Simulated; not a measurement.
# Optical response of a layer of Te2Rh (model structure), part 2 of 2

Wanted: the polarisability per area and the absorbance of a Te2Rh (model structure) sheet. The structure is a model built here, which may or may not match a known phase.

DFT, PBE, plane-wave PAW, default files, scalar-relativistic, independent-particle optical response without local fields.

So far: The structure; Relaxation.

### 3. Ground state and bands

The self-consistent density comes first; it also tells whether there is a gap, which decides the occupations and the need for a Drude term.

This step: DFT, PBE, plane-wave PAW, default files, scalar-relativistic, ground state.

The cell differs from the one that the last finished run ended in (c 29.288 → 18.030 Å).

Input file input.yaml:

```yaml
crystal:
  lattice:
    - [3.7958624413, -2.8e-09, 0.0]
    - [-1.8979312182, 3.2873133048, 0.0]
    - [0.0, 0.0, 18.03]
  atoms:
    - { symbol: Te, position: [0.0, 0.0, 0.5841103743] }
    - { symbol: Te, position: [0.6666666667, 0.3333333333, 0.4158896257] }
    - { symbol: Rh, position: [0.3333333333, 0.6666666667, 0.5] }
kpoints:
  mp_grid: { grid: [8, 8, 1] }
  band_path:
    path:
      - [0.0, 0.0, 0.0]
      - [0.5, 0.0, 0.0]
      - [0.33333333, 0.33333333, 0.0]
      - [0.0, 0.0, 0.0]
    npoints: 20
scf:
  occupations: { method: fermi_dirac, width: 0.05 }
  n_extra_bands: 7
hamiltonian:
  xc: pbe
  pseudopotentials: { kind: paw }
output:
  forces: true
  stress: true
  populations: true
  write_bands: true
  write_density: true
  write_potential: true
  elf: true
  volumetric_format: npy
```

Command:

```console
dft run input.yaml --threads 4 --pin off --max-ram 8192MiB --backend cpu --events-out ev --progress --plain --runs-dir out
```

Numbers of over 12 decimals in the logs are rounded to 6 here.

The program printed:

```text
[...]
Crystal: 3 atoms, lattice volume = 224.982 Å³
Basis set: ecut = 420 eV, 4417 PW (Γ), exchange–correlation on 54×54×250 points (8 copies of the dense FFT grid, shifted against one another)
Bands: 32, of which v1, the nominal top of the filled ones, is band 25 counted from 1 (24 counted from 0)
Symmetry: 12 space group operations
[...]
k-points: 10 of 64
[...]
SCF iter   1: F=—  HF=-20363.657276 eV  |F-HF|=—  |Δ(HF+E_count)|=         —  Δρ=3.46e-3  dr2=2.80e-2  ethr=1.77e-3  ⟨swp⟩=8.9  Hψ=1599  notcnv=0  defer=7
[...]
SCF iter   7: F=-20363.652424 eV  HF=-20363.652424 eV  |F-HF|=9.49e-9  |Δ(HF+E_count)|=   8.95e-7  Δρ=2.33e-6  dr2=1.04e-8  ethr=2.04e-10  ⟨swp⟩=19.9  Hψ=2580  notcnv=0
SCF 1 converged in 7 iterations: F = -20363.652424 eV  dr2 = 1.04e-8
[...]
NSCF: frozen V_eff on 61 k-points
WARN: The input density's exchange-correlation potential varies sharply where the density is thin. Do not read a vacuum level from v_tot or v_xc, or from such a field of the output density. On a cell that repeats whose density bears no net charge and no dipole along the vacuum's axis use v_es (v_loc + v_h of the components); under efield.dipole_correction with no amplitude use v_es + v_field, which holds any external [...]
SCF converged after 7 iterations
Free energy (F): -20363.652424 eV
[...]
Internal energy: -20363.632925 eV  (E = F + TS)
E sigma→0 (E₀):  -20363.642674 eV
Entropy (-TS):   -0.019498 eV (-6.499 meV/atom)
Fermi energy:    0.637884 eV
[...]
--- Forces (eV/Å), atoms counted from 1 ---
  atom   1  Te     0.00000000     0.00000000     0.00074138
  atom   2  Te    -0.00000000    -0.00000000    -0.00074138
  atom   3  Rh     0.00000000     0.00000000     0.00000000
  max |Σ_I F_I| component: 2.89e-19 eV/Å
--- Stress (GPa, compression-positive) ---
       -0.003303      -0.000000       0.000000
       -0.000000      -0.003303       0.000000
       -0.000000      -0.000000       0.001753
  P = ⅓ Tr σ = -0.0016 GPa (-0.016 kbar)
--- Band table (eV; the first three rows and the last of 10) ---
  k-point 0: bands = [... 21 lower, -0.3721, -0.1563, 1.5404, 1.5404, 3.6896, 3.6896, 4.8930, 5.3193, ... 3 higher]
  k-point 1: bands = [... 21 lower, -0.5687, 0.1363, 0.9975, 1.4434, 2.6617, 3.4310, 5.1679, 5.5308, ... 3 higher]
  k-point 2: bands = [... 21 lower, -0.9076, 0.0725, 0.4272, 0.9655, 2.0095, 3.1838, 5.6929, 5.9728, ... 3 higher]
  k-point 9: bands = [... 21 lower, -1.6242, -0.7930, -0.0585, 0.0879, 1.9285, 2.4732, 6.0108, 7.2247, ... 3 higher]
--- Löwdin populations: 3 sites ---
  site symbol       q [e]
     0     Te     15.9227
     1     Te     15.9227
     2     Rh     16.9628
  spilling = 0.003913 (of n_electrons = 49.000000)
```

Elapsed: 2.6 s, on 4 threads of Intel Xeon Platinum 8488C (Sapphire Rapids), shared host; peak memory 0.67 GiB; 9.3 s of CPU time.

This step gave:

| Item | Value |
| --- | --- |
| free energy | -20363.6524 eV |
| Fermi energy | 0.6379 eV |
| electrons | 49 |
| symmetry operations | 12 |
| gap on the path | 0 eV |

There are states at the Fermi level within the smearing, so the occupations stay smeared and the carriers get a Drude term.

Electronic bands along the path, in eV, zero at the Fermi level; # counts the bands kept:

```
  point     #8     #9    #10    #11   #12   #13   #14   #15
      Γ  -1.01  -0.79   0.90   0.90  3.05  3.05  4.25  4.68
halfway  -1.55  -0.56  -0.21   0.33  1.37  2.55  5.05  5.33
      M  -1.56  -1.39  -1.09  -0.96  2.27  2.54  4.49  5.42
halfway  -1.98  -1.35  -0.88  -0.60  1.53  2.09  5.21  6.17
      K  -2.51  -1.48  -0.60  -0.60  1.49  1.49  5.34  6.83
halfway  -1.47  -0.79  -0.31   0.12  1.43  1.99  5.43  5.52
      Γ  -1.01  -0.79   0.90   0.90  3.05  3.05  4.25  4.68
```

ELF in the ca plane at fractional y = 0.000, with atoms of Te within 0.2 Å of it. It is the smooth field of the valence electrons, not physical close to the nuclei.

Values, 5 rows by 16 columns, each cell a mean:
```
0.00 0.00 0.00 0.00 0.01 0.05 0.13 0.13 0.39 0.24 0.74 0.45 0.04 0.00 0.00 0.00
0.00 0.00 0.00 0.00 0.05 0.36 0.53 0.35 0.33 0.49 0.46 0.12 0.01 0.00 0.00 0.00
0.00 0.00 0.00 0.00 0.09 0.54 0.59 0.41 0.25 0.26 0.10 0.01 0.00 0.00 0.00 0.00
0.00 0.00 0.00 0.00 0.03 0.26 0.44 0.30 0.37 0.50 0.60 0.20 0.01 0.00 0.00 0.00
0.00 0.00 0.00 0.00 0.01 0.03 0.07 0.09 0.37 0.16 0.74 0.50 0.04 0.00 0.00 0.00
```
Atoms in or near the plane, at fractional coordinates: Te at (0.58, 0.00).

Electrostatic potential energy in the ca plane at fractional y = 0.000, with atoms of Te within 0.2 Å of it. With pseudopotentials it is smooth inside the atoms' cores, unlike the true potential.

Ten even steps from '0' (-10 eV) to '9' (6 eV), each cell a mean:
```
99999999999999999989986039921799999999999999
99999999999999998888887301105899999999999999
99999999999999998656777642258999999999999999
99999999999999987423555677789999999999999999
99999999999999986312444678889999999999999999
99999999999999987544666666678999999999999999
99999999999999998777787510026999999999999999
99999999999999999888987206503899999999999999
99999999999999999999986059941799999999999999
```
Atoms in or near the plane, at fractional coordinates: Te at (0.58, 0.00).

### 4. Spectrum

With the density converged, the vertical transitions are summed over the zone.

This step: DFT, PBE, plane-wave PAW, default files, scalar-relativistic, independent-particle optical response without local fields.

input.yaml, the sections that differ from step 3:

```yaml
kpoints:
  mp_grid: { grid: [11, 11, 1] }
scf:
  occupations: { method: fermi_dirac, width: 0.05 }
output:
  optics:
    e_range: [0, 20]
    de: 0.05
    sigma: 0.15
    drude_damping: 0.1
    nscf_kmesh: { grid: [21, 21, 1] }
    bands: { spectra_wanted_up_to: 20 }
# crystal, hamiltonian: as in step 3
```

The program printed:

```text
[...]
Crystal: 3 atoms, lattice volume = 224.982 Å³
Basis set: ecut = 420 eV, 4417 PW (Γ)
Bands: 30, of which v1, the nominal top of the filled ones, is band 25 counted from 1 (24 counted from 0)
Symmetry: 12 space group operations
[...]
k-points: 16 of 121
[...]
SCF iter   1: F=—  HF=-20363.660134 eV  |F-HF|=—  |Δ(HF+E_count)|=         —  Δρ=3.35e-3  dr2=2.74e-2  ethr=1.77e-3  ⟨swp⟩=9.4  Hψ=2428  notcnv=0
[...]
SCF iter   9: F=-20363.654964 eV  HF=-20363.654964 eV  |F-HF|=6.91e-11  |Δ(HF+E_count)|=  2.73e-10  Δρ=4.01e-8  dr2=6.63e-12  ethr=1.00e-12  ⟨swp⟩=8.9  Hψ=1731  notcnv=0
SCF 1 converged in 9 iterations: F = -20363.654964 eV  dr2 = 6.63e-12
[...]
WARN: output.optics: on 4 of the rows wanted, those up to 20.000 eV, the energy-loss function is not bounded in the bands left out, and is left empty along some axis. In full: what the bands over the 108 summed would add to eps1, eps2 and the energy-loss function is held between a lower and an upper bound (6 Lanczos steps). eps1, eps2 and their loss function (loss_summed_bands) are given on every row as the summed ba [...]
SCF converged after 9 iterations
Free energy (F): -20363.654964 eV
[...]
Internal energy: -20363.641072 eV  (E = F + TS)
E sigma→0 (E₀):  -20363.648018 eV
Entropy (-TS):   -0.013893 eV (-4.631 meV/atom)
Fermi energy:    0.664846 eV
[...]
--- Band table (eV; the first three rows and the last of 16) ---
  k-point 0: bands = [... 21 lower, -0.3659, -0.1542, 1.5447, 1.5447, 3.6959, 3.6959, 4.8927, 5.3220, ... 1 higher]
  k-point 1: bands = [... 21 lower, -0.4706, 0.0198, 1.2063, 1.5010, 3.0504, 3.5393, 5.0485, 5.4385, ... 1 higher]
  k-point 2: bands = [... 21 lower, -0.7374, 0.2825, 0.7057, 1.2886, 2.1383, 3.2873, 5.4129, 5.7377, ... 1 higher]
  k-point 15: bands = [... 21 lower, -1.7055, -0.8045, -0.0194, 0.0953, 1.9532, 2.3900, 6.0064, 7.3082, ... 1 higher]
```

It took 33 s on 4 threads; peak memory 1.9 GiB.

This step gave:

* strongest absorbance peak: 1.942 eV
* peak absorbance: 19.59 %
* bands summed: 108
* spectra valid up to: 28.32 eV
* program's estimate of the k-sum error in Im epsilon: 0.14 %
* electrons in the f-sum: 32.72

The absorbance of the free sheet, E ∥ x or y has structure finer than the step of the table below, so its rows give means over 0.5 eV, whole bins alone (the curve runs from 0.3 to 20 eV). Peaks (eV: height): 0.40: 6.59, 1.95: 19.6, 2.60: 15.1, 4.10: 9.62, 5.35: 12.9, 9.30: 12.6.

Absorbance of the free sheet, E ∥ x or y against photon energy; means over each step:

```
photon energy (eV)  absorbance of the free sheet, E ∥ x or y (%)
               1.0                                          3.88
               1.5                                          9.01
               2.0                                          16.8
               2.5                                          13.8
               3.0                                          12.2
               3.5                                          9.73
               4.0                                          8.23
               4.5                                          3.94
               5.0                                          8.09
               5.5                                          11.9
               6.0                                          9.73
               6.5                                          8.96
               7.0                                          5.94
               7.5                                          6.69
               8.0                                          9.01
               8.5                                          9.23
               9.0                                         10.00
               9.5                                          11.6
              10.0                                          10.5
              10.5                                          9.87
              11.0                                          8.80
              11.5                                          8.03
              12.0                                          7.40
              12.5                                          6.63
              13.0                                          6.38
              13.5                                          5.70
              14.0                                          5.11
              14.5                                          4.53
              15.0                                          4.16
              15.5                                          4.23
              16.0                                          3.46
              16.5                                          3.12
              17.0                                          2.92
              17.5                                          2.88
              18.0                                          3.00
              18.5                                          2.88
              19.0                                          2.91
              19.5                                          2.59
```

The Im polarisability per area, E ∥ x or y has structure finer than the step of the table below, so its rows give means over 1 eV, whole bins alone (the curve runs from 0.3 to 20 eV). Peaks (eV: height): 1.9: 20.1, 5.3: 4.38.

The Im polarisability per area, E ∥ x or y by photon energy; means over each step:

photon energy (eV), Im polarisability per area, E ∥ x or y (Å) and a bar:
```
        1        8.9 ###################
        2       13.8 ##############################
        3        7.6 ################
        4        3.3 #######
        5        2.7 ######
        6        3.0 ######
        7        1.5 ###
        8        1.9 ####
        9        2.0 ####
       10        1.9 ####
       11        1.4 ###
       12        1.0 ##
       13        0.8 #
       14        0.6 #
       15        0.5 
       16        0.4 
       17        0.3 
       18        0.3 
       19        0.2
```

The Re polarisability per area, E ∥ x or y by photon energy:

photon energy (eV), Re polarisability per area, E ∥ x or y (Å) and a bar from the least value:
```
      0.5      -10.2 
      1.0        2.7 ###################
      1.5       10.7 ##############################
      2.0       -1.2 #############
      2.5       -0.4 ##############
      3.0       -3.7 #########
      3.5       -3.1 ##########
      4.0       -1.6 ############
      4.5       -1.4 #############
      5.0        1.2 ################
      5.5       -1.0 #############
      6.0       -0.9 #############
      6.5       -1.8 ############
      7.0       -1.1 #############
      7.5       -0.2 ##############
      8.0       -0.1 ##############
      8.5       -0.5 ##############
      9.0       -0.2 ##############
      9.5       -0.9 #############
     10.0       -1.1 #############
     10.5       -1.1 #############
     11.0       -1.1 #############
     11.5       -1.2 #############
     12.0       -1.0 #############
     12.5       -1.1 #############
     13.0       -1.0 #############
     13.5       -1.0 #############
     14.0       -1.0 #############
     14.5       -0.9 #############
     15.0       -0.8 ##############
     15.5       -0.8 ##############
     16.0       -0.7 ##############
     16.5       -0.7 ##############
     17.0       -0.6 ##############
     17.5       -0.5 ##############
     18.0       -0.5 ##############
     18.5       -0.5 ##############
     19.0       -0.5 ##############
     19.5       -0.5 ##############
     20.0       -0.4 ##############
```

### 5. What came out

| Property | Result |
| --- | --- |
| gap on the path | 0 eV |
| strongest absorbance peak | 1.94 eV |
| peak absorbance | 19.6 % |

At this level (PBE, independent particles) the Te2Rh sheet is metallic or nearly so and absorbs 12.3 % of green light at normal incidence. In the base run the highest peak of the absorbance, the carriers’ rise at the lowest energies apart, is 19.6 % of normally incident light, at 1.94 eV (E ∥ x, up to 20 eV). The carriers' damping of 0.1 eV is typed, not computed; it shapes the response at the lowest energies. Spin-orbit coupling is left out although heavy atoms are present. In the base run the cell is 18.0 Å high, and the in-plane polarisability is (ε − 1) times that height over 4π; a run in another cell uses its own height. The Fermi-Dirac width of 0.05 eV acts as an electron temperature of 580 K in the carriers' term.

[Logs are printed without paths, hosts, clocks, repeated set-up lines and the standing remarks that a program may print on its own settings, such as how far it seeks lower states.]

[Hosts, paths, dates, database ids (printed as entryN), source tags and the programs' standing remarks are cut or masked in the printed files.]
